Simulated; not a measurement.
# Charge state 0 of P_C in SiC (F-43m)

Aim: the structure, spin and electronic states of P_C in SiC (F-43m) with charge 0. The model is a cell of 54 host atoms with 1 C taken out and 1 P put in.

Method: plane-wave PAW DFT, r2SCAN; relaxation and single points of a defect supercell.

## 1. The starting structure

The cell holds 54 atoms: 27 Si, 26 C and 1 P. Its edges and angles: a = 9.242 Å, b = 9.242 Å, c = 9.242 Å, α = 60.0°, β = 60.0°, γ = 60.0°. It derives from SiC (space group F-43m). Nearest the centre at fractional (0.417, 0.417, 0.417): P28 at 0.00 Å, Si29 at 1.89 Å, Si33 at 1.89 Å, Si45 at 1.89 Å, Si27 at 1.89 Å, C46 at 3.08 Å, C34 at 3.08 Å, C16 at 3.08 Å.

As a file:

```xyz
54
Lattice="0.0000 6.5349 6.5349 6.5349 0.0000 6.5349 6.5349 6.5349 0.0000" Properties=species:S:1:pos:R:3 pbc="T T T"
Si    0.0000    0.0000    0.0000
C     1.0891    1.0891    1.0891
Si    2.1783    2.1783    0.0000
C     3.2674    3.2674    1.0891
Si    4.3566    4.3566    0.0000
C     5.4457    5.4457    1.0891
Si    2.1783    0.0000    2.1783
C     3.2674    1.0891    3.2674
Si    4.3566    2.1783    2.1783
C     5.4457    3.2674    3.2674
Si    6.5349    4.3566    2.1783
C     7.6240    5.4457    3.2674
Si    4.3566    0.0000    4.3566
C     5.4457    1.0891    5.4457
Si    6.5349    2.1783    4.3566
C     7.6240    3.2674    5.4457
Si    8.7132    4.3566    4.3566
C     9.8023    5.4457    5.4457
Si    0.0000    2.1783    2.1783
C     1.0891    3.2674    3.2674
Si    2.1783    4.3566    2.1783
C     3.2674    5.4457    3.2674
Si    4.3566    6.5349    2.1783
C     5.4457    7.6240    3.2674
Si    2.1783    2.1783    4.3566
C     3.2674    3.2674    5.4457
Si    4.3566    4.3566    4.3566
P     5.4457    5.4457    5.4457
Si    6.5349    6.5349    4.3566
C     7.6240    7.6240    5.4457
Si    4.3566    2.1783    6.5349
C     5.4457    3.2674    7.6240
Si    6.5349    4.3566    6.5349
C     7.6240    5.4457    7.6240
Si    8.7132    6.5349    6.5349
C     9.8023    7.6240    7.6240
Si    0.0000    4.3566    4.3566
C     1.0891    5.4457    5.4457
Si    2.1783    6.5349    4.3566
C     3.2674    7.6240    5.4457
Si    4.3566    8.7132    4.3566
C     5.4457    9.8023    5.4457
Si    2.1783    4.3566    6.5349
C     3.2674    5.4457    7.6240
Si    4.3566    6.5349    6.5349
C     5.4457    7.6240    7.6240
Si    6.5349    8.7132    6.5349
C     7.6240    9.8023    7.6240
Si    4.3566    4.3566    8.7132
C     5.4457    5.4457    9.8023
Si    6.5349    6.5349    8.7132
C     7.6240    7.6240    9.8023
Si    8.7132    8.7132    8.7132
C     9.8023    9.8023    9.8023
```

The host's dielectric constants go in as inputs: 7.06 for the electrons alone, 10.43 with the ions, computed on the host (DFPT, PBEsol, on the r2SCAN cell), and a cell off the functional's own equilibrium shifts the ionic part.

The cell's shortest repeat is 9.2 Å.

Spin is on, and the cell's moment is fixed at 1 μB.

## 2. Relaxation, r2SCAN

Each atom starts 0.05 Å or so off its site in a random direction: a symmetric start keeps its symmetry, and would miss off-centre moves and Jahn–Teller distortions. Forces are taken on a 2×2×2 shifted mesh. The electron count is odd, so at least one spin is unpaired; this run locks the moment at 1 μB.

q0_M1.relax/input.yaml reads:

```yaml
crystal:
  lattice:
    - [0.0, 2.17829624, 2.17829624]
    - [2.17829624, 0.0, 2.17829624]
    - [2.17829624, 2.17829624, 0.0]
  atoms:
    - { symbol: Si, position: [0.0, 0.0, 0.0] }
    - { symbol: C, position: [0.25, 0.25, 0.25] }
  supercell: [3, 3, 3]
  defects: [{ substitution: { at: 27, symbol: P } }]
basis:
  ecutwfc: 500
  xc_grid: 2
hamiltonian:
  xc: r2scan
  pseudopotentials: { kind: paw, paw: { folder: soft_1 } }
kpoints:
  mp_grid: { grid: [2, 2, 2], shift: [0.5, 0.5, 0.5] }
magnetization:
  spin_polarized: true
  initial_magnetization: 1
  spin_locking: { lock_magnetization: hard }
scf:
  occupations: { method: fixed }
  max_iter: 60
output:
  forces: true
  charged_corrections: { epsilon: 7.06, static_epsilon: 10.43 }
relax:
  f_tol: 0.02
  max_steps: 80
  random_displacement: { amplitude: 0.05, seed: 6162 }
checkpoint:
  write: "../q0_M1.relax.run"
  compress: false
  write_wavefunctions: true
  write_every: 100000
```

Command:

```bash
dft run input.yaml --threads 4 --pin off --max-ram 7536MiB --backend cpu --events-out ev --progress --plain --runs-dir out
```

Numbers of over 12 decimals in the logs are rounded to 6 here.

The log of the run:

```text
[... repeated set-up lines and file paths are left out, and long positions are rounded to six places ...]
Warning: This run holds its total moment fixed (magnetization.spin_locking.lock_magnetization: hard) and mixes its density by anderson or broyden (scf.mixing.algorithm, typed or taken by auto). [...]
Engine: dft, x86_64-unknown-linux-gnu
Pseudopotentials: kind: paw
Pseudopotential: Si, paw, valence charge 4, recommended cutoff 500 eV (meta_gga), soft_1/Si.paw
Pseudopotential: C, paw, valence charge 4, recommended cutoff 500 eV (meta_gga), soft_1/C.paw
Pseudopotential: P, paw, valence charge 5, recommended cutoff 500 eV (meta_gga), soft_1/P.paw
Functional definition: r2SCAN
  parameter k0 = 0.174
  parameter k1 = 0.065
  parameter a1 = 4.9479
  exchange = r2scan_x(k0 = k0, k1 = k1, a1 = a1)
  correlation = r2scan_c
Crystal: 54 atoms, lattice volume = 558.142 Å³
Basis set: ecut = 500 eV, 14163 PW (Γ), exchange–correlation on 144×144×144 points (8 copies of the dense FFT grid, shifted against one another)
Bands: 163, of which v1, the nominal top of the filled ones, is band 109 counted from 1 (108 counted from 0)
Symmetry: 1 space group operations
k-points: 4 of 8 (time reversal used)
Non-local potential: Si, projectors of the file, l = 0: 2, l = 1: 2, l = 2: 1
Non-local potential: C, projectors of the file, l = 0: 2, l = 1: 2, l = 2: 1
Non-local potential: P, projectors of the file, l = 0: 2, l = 1: 2, l = 2: 1
PAW form: soft (Blöchl's): semilocal exchange-correlation on the pseudo side does not see the compensation charge
PAW frozen core: Si, regenerated for the run's functional (the file was generated under x = pbe(κ = 0.804, μ = 0.219515), c = pbe(β = 0.066725))
PAW frozen core: C, regenerated for the run's functional (the file was generated under x = pbe(κ = 0.804, μ = 0.219515), c = pbe(β = 0.066725))
PAW frozen core: P, regenerated for the run's functional (the file was generated under x = pbe(κ = 0.804, μ = 0.219515), c = pbe(β = 0.066725))
PAW one-centre angular grid: Si, 302 points (default); XC on 160 Gauss nodes
PAW one-centre angular grid: C, 302 points (default); XC on 219 of its mesh's 2255 points in the sphere
PAW one-centre angular grid: P, 302 points (default); XC on 160 Gauss nodes
Initial density: superposition of atomic densities (chi_scale 0.1, normalization cell)
Starting moments: Σ|m| = 1 μB on 54 of 54 sites
Initial wavefunctions: pseudopotential atomic-orbital guess
Functional: x = r2scan, c = r2scan; τ floored in thin density (d = 2e-4 eV/Å³)
SCF iter   1: F=—  HF=-24600.120937 eV  |F-HF|=—  |Δ(HF+E_count)|=         —  Δρ=7.21e-2 (↑7.10e-2 ↓7.21e-2)  dr2=1.41e2  dr2_τ=3.69e0  dr2_m=7.68e-3  M=1.000 μB ∫|m|=1.000 μB  β_m=1.20  ethr=3.10e-3  ⟨swp⟩=6.0  Hψ=4608  notcnv=0  defer=404
preconditioner: auto → Resta (q_TF=auto, 2.331 Å⁻¹)  ε∞=3.9  [insulator: Δε(μ)=0.021 eV  Ē_g=13.646 eV  n_scr=112 (ndim 8)  ℏωp=23.2 eV  f_vac=0.000  ε∞_Penn≈3.9]
spin=Collinear: Resta preconditioning applied to the charge; magnetization (m = ρ↑ − ρ↓) channel mixes plain (no charge-response kernel on spin).
SCF iter   2: F=—  HF=-24572.535107 eV  |F-HF|=—  |Δ(HF+E_count)|=    2.76e1  Δρ=4.18e-2 (↑4.18e-2 ↓4.18e-2)  dr2=4.62e1  dr2_τ=1.97e-1  dr2_m=2.41e-4  M=1.000 μB ∫|m|=1.026 μB  β_m=1.20  ethr=3.10e-3  ⟨swp⟩=3.0  Hψ=2302  notcnv=0  defer=418  κ⁻¹=1.0e0(r=1)
SCF iter   3: F=—  HF=-24563.862411 eV  |F-HF|=—  |Δ(HF+E_count)|=    8.67e0  Δρ=1.60e-2 (↑1.60e-2 ↓1.60e-2)  dr2=4.01e0  dr2_τ=1.84e-2  dr2_m=1.28e-4  M=1.000 μB ∫|m|=1.063 μB  β_m=1.20  ethr=3.10e-3  ⟨swp⟩=3.1  Hψ=2090  notcnv=0  defer=417  κ⁻¹=6.1e-2(r=2)
SCF iter   4: F=—  HF=-24564.174404 eV  |F-HF|=—  |Δ(HF+E_count)|=   3.12e-1  Δρ=1.04e-2 (↑1.04e-2 ↓1.04e-2)  dr2=1.42e0  dr2_τ=7.45e-3  dr2_m=5.35e-5  M=1.000 μB ∫|m|=1.060 μB  β_m=1.20  ethr=1.85e-3  ⟨swp⟩=2.9  Hψ=1863  notcnv=0  defer=420  κ⁻¹=3.8e-3(r=3)
SCF iter   5: F=—  HF=-24564.402838 eV  |F-HF|=—  |Δ(HF+E_count)|=   2.28e-1  Δρ=1.40e-3 (↑1.39e-3 ↓1.40e-3)  dr2=4.19e-2  dr2_τ=6.35e-4  dr2_m=8.34e-5  M=1.000 μB ∫|m|=1.048 μB  β_m=1.20  ethr=6.55e-4  ⟨swp⟩=3.6  Hψ=1681  notcnv=0  defer=420  κ⁻¹=7.2e-5(r=4)
SCF iter   6: F=—  HF=-24564.398844 eV  |F-HF|=—  |Δ(HF+E_count)|=   3.99e-3  Δρ=8.70e-4 (↑8.57e-4 ↓8.70e-4)  dr2=1.61e-2  dr2_τ=8.66e-5  dr2_m=2.76e-6  M=1.000 μB ∫|m|=1.047 μB  β_m=1.20  ethr=1.93e-5  ⟨swp⟩=3.8  Hψ=1614  notcnv=0  defer=420  κ⁻¹=6.7e-5(r=5)
SCF iter   7: F=—  HF=-24564.400800 eV  |F-HF|=—  |Δ(HF+E_count)|=   1.96e-3  Δρ=3.13e-4 (↑3.13e-4 ↓2.99e-4)  dr2=1.96e-3  dr2_τ=1.09e-5  dr2_m=7.95e-6  M=1.000 μB ∫|m|=1.047 μB  β_m=1.20  ethr=7.40e-6  ⟨swp⟩=4.0  Hψ=1833  notcnv=0  defer=420  κ⁻¹=3.3e-6(r=6)
SCF iter   8: F=—  HF=-24564.400575 eV  |F-HF|=—  |Δ(HF+E_count)|=   2.25e-4  Δρ=2.16e-4 (↑2.00e-4 ↓2.16e-4)  dr2=6.84e-4  dr2_τ=3.14e-6  dr2_m=3.62e-6  M=1.000 μB ∫|m|=1.047 μB  β_m=1.20  ethr=9.02e-7  ⟨swp⟩=2.1  Hψ=1886  notcnv=0  defer=420  κ⁻¹=2.4e-6(r=7)
SCF iter   9: F=—  HF=-24564.400844 eV  |F-HF|=—  |Δ(HF+E_count)|=   2.69e-4  Δρ=6.00e-5 (↑6.00e-5 ↓5.61e-5)  dr2=7.67e-5  dr2_τ=5.63e-7  dr2_m=5.43e-7  M=1.000 μB ∫|m|=1.047 μB  β_m=1.20  ethr=3.15e-7  ⟨swp⟩=2.0  Hψ=1798  notcnv=0  defer=420  κ⁻¹=2.7e-7(r=8)
SCF iter  10: F=—  HF=-24564.400847 eV  |F-HF|=—  |Δ(HF+E_count)|=   2.57e-6  Δρ=3.01e-5 (↑2.90e-5 ↓3.01e-5)  dr2=2.35e-5  dr2_τ=9.35e-8  dr2_m=8.64e-8  M=1.000 μB ∫|m|=1.047 μB  β_m=1.20  ethr=3.53e-8  ⟨swp⟩=2.4  Hψ=1748  notcnv=0  defer=420  κ⁻¹=2.5e-7(r=8)
SCF iter  11: F=—  HF=-24564.400845 eV  |F-HF|=—  |Δ(HF+E_count)|=   2.20e-6  Δρ=1.03e-5 (↑7.65e-6 ↓1.03e-5)  dr2=1.27e-6  dr2_τ=1.19e-8  dr2_m=1.09e-7  M=1.000 μB ∫|m|=1.047 μB  β_m=1.20  ethr=4.61e-9  ⟨swp⟩=5.0  Hψ=4257  notcnv=0  κ⁻¹=5.9e-7(r=8)
SCF iter  12: F=—  HF=-24564.400846 eV  |F-HF|=—  |Δ(HF+E_count)|=   1.14e-6  Δρ=6.30e-6 (↑6.30e-6 ↓5.10e-6)  dr2=6.40e-7  dr2_τ=3.54e-9  dr2_m=3.62e-8  M=1.000 μB ∫|m|=1.047 μB  β_m=1.20  ethr=5.85e-10  ⟨swp⟩=3.6  Hψ=3236  notcnv=0  κ⁻¹=1.6e-7(r=8)
SCF iter  13: F=-24564.400846 eV  HF=-24564.400846 eV  |F-HF|=9.26e-9  |Δ(HF+E_count)|=   3.08e-7  Δρ=4.30e-6 (↑4.30e-6 ↓3.56e-6)  dr2=3.07e-7  dr2_τ=1.50e-9  dr2_m=7.04e-9  M=1.000 μB ∫|m|=1.047 μB  ethr=2.95e-10  ⟨swp⟩=3.8  Hψ=3237  notcnv=0
SCF 1 converged in 13 iterations: F = -24564.400846 eV  dr2 = 3.07e-7
  greatest PAW one-centre occupation: 0.829 electrons in one spin orbital (limit 2), on the P atom at site 27 (counted from 0), in its partial waves of l = 0
relax step   1: F+E_penalty+E_count = -24564.40084621 eV  Δ(F+E_penalty+E_count) = +0.000e0 eV  max|allowed force component| = 8.653e0 eV/Å  Δτ_max = 0.0000 Å  (13 SCF iters, dr2 threshold 1.00e-5 eV, accepted)
[... the SCF cycles and remarks between the steps are left out from here to the last step ...]
relax step   2: F+E_penalty+E_count = -24569.69805131 eV  Δ(F+E_penalty+E_count) = -5.297e0 eV  max|allowed force component| = 2.208e0 eV/Å  Δτ_max = 0.1964 Å  (8 SCF iters, dr2 threshold 1.00e-4 eV, accepted)
relax step   3: F+E_penalty+E_count = -24570.54942546 eV  Δ(F+E_penalty+E_count) = -8.514e-1 eV  max|allowed force component| = 3.928e-1 eV/Å  Δτ_max = 0.1114 Å  (8 SCF iters, dr2 threshold 1.00e-4 eV, accepted)
relax step   4: F+E_penalty+E_count = -24570.57347886 eV  Δ(F+E_penalty+E_count) = -2.405e-2 eV  max|allowed force component| = 6.054e-2 eV/Å  Δτ_max = 0.0173 Å  (6 SCF iters, dr2 threshold 9.64e-6 eV, accepted)
SCF iter   1: F=—  HF=-24570.574448 eV  |F-HF|=—  |Δ(HF+E_count)|=         —  Δρ=1.03e-4 (↑9.92e-5 ↓1.03e-4)  dr2=2.29e-4  dr2_τ=3.23e-5  dr2_m=4.11e-7  M=1.000 μB ∫|m|=1.039 μB  β_m=1.20  ethr=1.28e-6  ⟨swp⟩=5.0  Hψ=2610  notcnv=0  defer=419
SCF iter   2: F=—  HF=-24570.574475 eV  |F-HF|=—  |Δ(HF+E_count)|=   2.65e-5  Δρ=7.28e-5 (↑7.21e-5 ↓7.28e-5)  dr2=1.10e-4  dr2_τ=1.96e-7  dr2_m=2.21e-8  M=1.000 μB ∫|m|=1.039 μB  β_m=1.20  ethr=1.05e-7  ⟨swp⟩=2.4  Hψ=1800  notcnv=0  defer=419  κ⁻¹=1.0e0(r=1)
SCF iter   3: F=—  HF=-24570.574455 eV  |F-HF|=—  |Δ(HF+E_count)|=   2.00e-5  Δρ=3.29e-5 (↑3.29e-5 ↓3.26e-5)  dr2=1.99e-5  dr2_τ=5.69e-8  dr2_m=9.61e-9  M=1.000 μB ∫|m|=1.039 μB  β_m=1.20  ethr=5.05e-8  ⟨swp⟩=2.2  Hψ=1534  notcnv=0  defer=419  κ⁻¹=2.1e-1(r=2)
SCF iter   4: F=—  HF=-24570.574235 eV  |F-HF|=—  |Δ(HF+E_count)|=   2.20e-4  Δρ=1.30e-5 (↑1.30e-5 ↓1.29e-5)  dr2=3.62e-6  dr2_τ=1.17e-8  dr2_m=1.30e-9  M=1.000 μB ∫|m|=1.039 μB  β_m=1.20  ethr=9.18e-9  ⟨swp⟩=2.2  Hψ=1591  notcnv=0  defer=419  κ⁻¹=8.1e-3(r=3)
SCF iter   5: F=—  HF=-24570.574236 eV  |F-HF|=—  |Δ(HF+E_count)|=   7.33e-7  Δρ=4.27e-6 (↑3.86e-6 ↓4.27e-6)  dr2=2.75e-7  dr2_τ=1.37e-9  dr2_m=2.40e-9  M=1.000 μB ∫|m|=1.039 μB  β_m=1.20  ethr=1.67e-9  ⟨swp⟩=2.2  Hψ=1694  notcnv=0  defer=419  κ⁻¹=6.6e-4(r=4)
SCF iter   6: F=—  HF=-24570.574236 eV  |F-HF|=—  |Δ(HF+E_count)|=   1.08e-7  Δρ=2.21e-6 (↑2.21e-6 ↓2.14e-6)  dr2=8.75e-8  dr2_τ=4.33e-10  dr2_m=4.98e-10  M=1.000 μB ∫|m|=1.039 μB  β_m=1.20  ethr=4.61e-11  ⟨swp⟩=4.0  Hψ=3755  notcnv=0  κ⁻¹=3.5e-4(r=5)
SCF iter   7: F=—  HF=-24570.574236 eV  |F-HF|=—  |Δ(HF+E_count)|=   2.29e-8  Δρ=6.25e-7 (↑6.25e-7 ↓5.88e-7)  dr2=5.41e-9  dr2_τ=4.19e-11  dr2_m=2.55e-10  M=1.000 μB ∫|m|=1.039 μB  β_m=1.20  ethr=4.03e-11  ⟨swp⟩=3.9  Hψ=3079  notcnv=0  κ⁻¹=5.3e-5(r=6)
SCF iter   8: F=-24570.574236 eV  HF=-24570.574236 eV  |F-HF|=5.42e-10  |Δ(HF+E_count)|=   3.34e-9  Δρ=3.39e-7 (↑3.25e-7 ↓3.39e-7)  dr2=1.97e-9  dr2_τ=9.84e-12  dr2_m=1.30e-11  M=1.000 μB ∫|m|=1.039 μB  ethr=2.49e-12  ⟨swp⟩=3.0  Hψ=2443  notcnv=0
SCF 5 converged in 8 iterations: F = -24570.574236 eV  dr2 = 1.97e-9
relax step   5: F+E_penalty+E_count = -24570.57423592 eV  Δ(F+E_penalty+E_count) = -7.571e-4 eV  max|allowed force component| = 8.240e-3 eV/Å  Δτ_max = 0.0037 Å  (8 SCF iters, accepted)
NSCF: frozen V_eff on 4 k-points
the band table was solved once a step of the walk had ended and its energy, with any forces and stress, was formed, with the checks that follow a solve (7667 applications of the Hamiltonian). They found nothing against the state; [...]
iter 1 solved again at ethr=1.00e-12 eV; its pass at ethr=3.10e-3 eV (dr2=1.97e-9 eV) is discarded
SCF iter   1: F=—  HF=-24570.574236 eV  |F-HF|=—  |Δ(HF+E_count)|=         —  Δρ=3.38e-7 (↑3.25e-7 ↓3.38e-7)  dr2=1.97e-9  dr2_τ=9.81e-12  dr2_m=1.27e-11  M=1.000 μB ∫|m|=1.039 μB  β_m=1.20  ethr=1.00e-12  ⟨swp⟩=2.0  Hψ=4445  notcnv=0
SCF iter   2: F=-24570.574236 eV  HF=-24570.574236 eV  |F-HF|=3.06e-10  |Δ(HF+E_count)|=  3.35e-10  Δρ=2.50e-7 (↑2.50e-7 ↓2.48e-7)  dr2=1.15e-9  dr2_τ=4.97e-12  dr2_m=3.43e-13  M=1.000 μB ∫|m|=1.039 μB  ethr=1.00e-12  ⟨swp⟩=1.4  Hψ=1339  notcnv=0
SCF 6 converged in 2 iterations: F = -24570.574236 eV  dr2 = 1.15e-9
NSCF: frozen V_eff on 4 k-points
the band table was solved once a step of the walk had ended and its energy, with any forces and stress, was formed, with the checks that follow a solve (4899 applications of the Hamiltonian). They found nothing against the state; [...]
SCF converged after 2 iterations
Stability not checked: this state was not tested for a lower state beside it, because the mixer in use, unlike msr1, does not test its closes by its own steps (another_mixer; see scf.mixing.algorithm and scf.lower_state_search)
Magnetization: 1.0000 μB (109.0000 up, 108.0000 down)
Absolute magnetization: 1.0431 μB (∫|ρ↑−ρ↓|, with the PAW one-centre terms)
Spin contamination: 0.0011 ħ² per cell (⟨S²⟩ above its minimum at these occupations)
Per-site moments (μB) at R_I (Å): [(0.00380285, 0.777676), (0.00459771, 0.778243), (0.00452273, 0.768340), [... 51 left out ...]
Free energy (F): -24570.574236 eV
Harris-Foulkes:  -24570.574236 eV  (|F-HF|=3.06e-10)
Internal energy: -24570.574236 eV  (E = F + TS)
E sigma→0 (E₀):  -24570.574236 eV
Fermi energy:    11.861008 (↑ 12.041991, ↓ 9.474742) eV
--- Per-component energies (eV) ---
  E_band       = 725.893478
  E_kinetic    = 3617.961880
  E_local      = -2507.721699  (includes V_loc(G=0)·N_el)
  E_nonlocal   = 1202.464172
  E_hartree    = 857.681961
  E_xc         = -2769.658461
  E_vxc        = -3195.450616  (∫ρ·V_xc dr)
  E_paw        = -17204.306624  (= ΣΔE_a)
  E_vpaw       = -254.926272  (= ΣTr[D̂ρ^β])
  E_aug_tail   = 0.000390  (compensation charges beyond the density's cutoff)
  E_vtau       = 148.201686  (kinetic-family band-sum trace: ∫τ·v_τ [+ j·A + Jᵃ·Aᵃ] dr)
  E_ewald      = -7764.197198
  E_core_change = -2.798657  (= ΣΔE_core)
  E_smearing   = -0.000000  (= −TS)
  E_closure    = 0.000000  (closes the sum)
  Σ components = -24570.574236   (vs F -24570.574236, Δ=0.00e0)
--- Forces (eV/Å), atoms counted from 1 ---
  atom   1  Si     0.00112705    -0.00203090    -0.00177796
  atom   2  C     -0.00154436    -0.00084802     0.00676981
  [... 9 atoms left out ...]
  atom  12  C     -0.00366531    -0.00090348     0.00484010
  [... 3 atoms left out ...]
  atom  16  C     -0.00365577     0.00099600     0.00510572
  [... 10 atoms left out ...]
  atom  27  Si     0.00232229    -0.00244203    -0.00135829
  atom  28  P      0.00096306    -0.00303011    -0.00323941
  atom  29  Si     0.00027876     0.00180381    -0.00192992
  atom  30  C     -0.00268067    -0.00336492    -0.00211735
  [... 2 atoms left out ...]
  atom  33  Si     0.00324642     0.00239101    -0.00329733
  atom  34  C     -0.00832857     0.00123696    -0.00204086
  [... 10 atoms left out ...]
  atom  45  Si     0.00053130     0.00471488     0.00558945
  atom  46  C     -0.00296560    -0.00574083    -0.00254138
  [... 8 atoms left out ...]
  max |Σ_I F_I| component: 5.64e-3 eV/Å
--- Band table (eV; the first three rows and the last of 8) ---
  k-point 0 ↑: bands = ["-6.6195", "-5.5210", "-4.8613", "-4.8611", [... 155 left out ...] "17.9662", "18.4129", "18.4154", "18.4155"]
  k-point 1 ↑: bands = ["-6.2499", "-5.8764", "-5.5112", "-5.1847", [... 155 left out ...] "18.1608", "18.1746", "18.2872", "18.3322"]
  [... further k-points left out ...]
--- Relaxed structure (5 steps of the walk, 5 accepted, 0 SCFs on fresh bases) ---
  F+E_penalty+E_count = -24570.57423592 eV   max|allowed force component| = 8.240e-3 eV/Å
  atoms:
    - { symbol: Si, position: [0.000342, 0.000525, -0.000110] }
    - { symbol: C, position: [0.083767, 0.083980, 0.083365] }
    [... 9 atoms left out ...]
    - { symbol: C, position: [0.079752, 0.417808, 0.753290] }
    [... 3 atoms left out ...]
    - { symbol: C, position: [0.079750, 0.753904, 0.417188] }
    [... 10 atoms left out ...]
    - { symbol: Si, position: [0.322701, 0.322868, 0.322230] }
    - { symbol: P, position: [0.416919, 0.417142, 0.416473] }
    - { symbol: Si, position: [0.323077, 0.323293, 0.698768] }
    - { symbol: C, position: [0.417604, 0.417780, 0.753332] }
    [... 2 atoms left out ...]
    - { symbol: Si, position: [0.323076, 0.699446, 0.322608] }
    - { symbol: C, position: [0.417576, 0.753967, 0.417167] }
    [... 10 atoms left out ...]
    - { symbol: Si, position: [0.699186, 0.323266, 0.322642] }
    - { symbol: C, position: [0.753760, 0.417773, 0.417166] }
    [... 8 atoms left out ...]
```

The job ended after 2.5 min (4 threads of Intel Xeon 6975P-C (Granite Rapids), shared host; peak memory 3.3 GiB).

Step by step:

```
step  energy less that of the first step (eV)  largest force component (eV/Å)
   1                                   0.0000                          8.6532
   2                                  -5.2972                          2.2075
   3                                  -6.1486                          0.3928
   4                                  -6.1726                          0.0605
   5                                  -6.1734                          0.0082
```

The atoms that moved most (Å, from the sites as typed, ahead of the random displacement, the mean shift of all atoms taken out):

```csv
atom,dx,dy,dz,length
Si27,-0.145,-0.145,-0.145,0.252
Si33,0.140,-0.140,0.140,0.242
Si29,0.140,0.140,-0.140,0.242
Si45,-0.140,0.140,0.139,0.242
C10,0.009,-0.025,-0.025,0.036
C22,-0.025,0.009,-0.025,0.036
C26,-0.025,-0.025,0.009,0.036
C30,0.025,0.025,0.006,0.035
```

The largest force component ends at 0.0082 eV/Å, within the tolerance of 0.02 eV/Å. The energy fell by 6.17 eV, counted from the randomly displaced start.

Neighbours of P28 at the end:

```csv
atom,distance (Å)
Si45,2.130
Si29,2.130
Si33,2.130
Si27,2.133
C26,3.112
C10,3.112
C22,3.112
C16,3.114
C44,3.114
C32,3.114
C40,3.114
C24,3.114
C12,3.114
C34,3.119
C46,3.119
C30,3.119
```

(Continued in part 2 of 2.)

[Logs are printed without paths, hosts, clocks, repeated set-up lines and the standing remarks that a program may print on its own settings, such as how far it seeks lower states.]

[Hosts, paths, dates, database ids (printed as entryN), source tags and the programs' standing remarks are cut or masked in the printed files.]

[A defect's name tells the site on which it was built; relaxed atoms can leave that site.]

[For some hosts the program warned that the k-mesh of the response run may be too coarse for force constants and the static dielectric constant; such warnings are not shown here.]
